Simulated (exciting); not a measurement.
Consider Bi2O3, space group P-3m1.

```xyz
5
Lattice="3.8535 0.0000 0.0000 -1.9268 3.3372 0.0000 0.0000 0.0000 5.9273" Properties=species:S:1:pos:R:3 pbc="T T T"
Bi    0.0000    2.2248    1.4434
Bi    1.9268    1.1124    4.4839
O     0.0000    0.0000    0.0000
O     0.0000    2.2248    3.7432
O     1.9268    1.1124    2.1841
```

Absorber: atom 1, with 1 O at 2.30 Å, 3 O at 2.34 Å and 3 O at 2.65 Å (7-fold, site symmetry 3m). Method: exciting, all-electron LAPW+lo, LDA, exchange and screened direct term (singlet BSE), 4×4×3 shifted k points, 27 conduction bands, |G+q| up to 3 bohr⁻¹ (2 in the exchange term), full RPA screening with nempty = 54, Lorentzian half width 2.99 eV.

Q: Predict the Bi L₃ near-edge structure at this level.

Bound core exciton? Undecided on this mesh: the first bright state (over 5 % of the brightest) lies at -0.40 eV from the Kohn–Sham onset. Maxima (height): 13.1 eV (1.00).

Energy from the Kohn–Sham onset, core level to the lowest empty state found on the meshes used; Im ε in relative units:

| E (eV) | Im ε |
| --- | --- |
| -11.5 | 0.04 |
| -11.0 | 0.04 |
| -10.5 | 0.04 |
| -10.0 | 0.04 |
| -9.5 | 0.04 |
| -9.0 | 0.05 |
| -8.5 | 0.05 |
| -8.0 | 0.05 |
| -7.5 | 0.05 |
| -7.0 | 0.06 |
| -6.5 | 0.06 |
| -6.0 | 0.07 |
| -5.5 | 0.07 |
| -5.0 | 0.08 |
| -4.5 | 0.08 |
| -4.0 | 0.09 |
| -3.5 | 0.10 |
| -3.0 | 0.11 |
| -2.5 | 0.12 |
| -2.0 | 0.13 |
| -1.5 | 0.15 |
| -1.0 | 0.16 |
| -0.5 | 0.18 |
| 0.0 | 0.20 |
| 0.5 | 0.22 |
| 1.0 | 0.24 |
| 1.5 | 0.26 |
| 2.0 | 0.28 |
| 2.5 | 0.30 |
| 3.0 | 0.32 |
| 3.5 | 0.35 |
| 4.0 | 0.37 |
| 4.5 | 0.41 |
| 5.0 | 0.44 |
| 5.5 | 0.49 |
| 6.0 | 0.53 |
| 6.5 | 0.58 |
| 7.0 | 0.63 |
| 7.5 | 0.68 |
| 8.0 | 0.73 |
| 8.5 | 0.77 |
| 9.0 | 0.82 |
| 9.5 | 0.85 |
| 10.0 | 0.89 |
| 10.5 | 0.92 |
| 11.0 | 0.95 |
| 11.5 | 0.97 |
| 12.0 | 0.98 |
| 12.5 | 0.99 |
| 13.0 | 1.00 |
| 13.5 | 1.00 |
| 14.0 | 0.99 |
| 14.5 | 0.98 |
| 15.0 | 0.96 |
| 15.5 | 0.94 |
| 16.0 | 0.92 |
| 16.5 | 0.90 |
| 17.0 | 0.87 |
| 17.5 | 0.85 |
| 18.0 | 0.84 |

With 48 k points the binding energies are rough, and fine structure above the first lines is partly noise of the mesh. Exchange and the short-range direct term aren't converged in the kernel cutoff. The zero comes from the shifted mesh, which comes near the band minimum without meeting it. The conduction states carry no spin here, so the exchange coupling to the spinor core hole is only partly held. This core level is treated alone, with no coupling to its spin–orbit partner. The Kohn–Sham onset, 13283 eV, is no photon energy (tabulated edge of the element: 13419 eV): the scale needs a rigid shift. Bands and screening come from semilocal DFT, whose small gap overscreens. Vibrations and energy-dependent lifetimes are left out. The structure is a Materials Project entry, computed there, and may be a hypothetical form.

Wall times in the study that this comes from, which may hold more runs than are used here (exciting, LDA, LAPW, Bi2O3, 5 atoms, k-mesh 4×4×3), all on 2 MPI ranks of Arm Neoverse V1, shared host:

| run | empty bands | runs | wall time |
| --- | --- | --- | --- |
| SCF | – | 2 | 44 to 50 s each |
| core-level BSE | 27 | 1 | 33 min |

Each time is that of one step. Some steps read the files of earlier runs, which need not all be listed here.

[Banner, clock and machine lines of the logs are left out without a mark of their own.]

[Logs are printed without paths, hosts, clocks, repeated set-up lines and the standing remarks that a program may print on its own settings, such as how far it seeks lower states.]

[Hosts, paths, dates, database ids (printed as entryN), source tags and the programs' standing remarks are cut or masked in the printed files.]
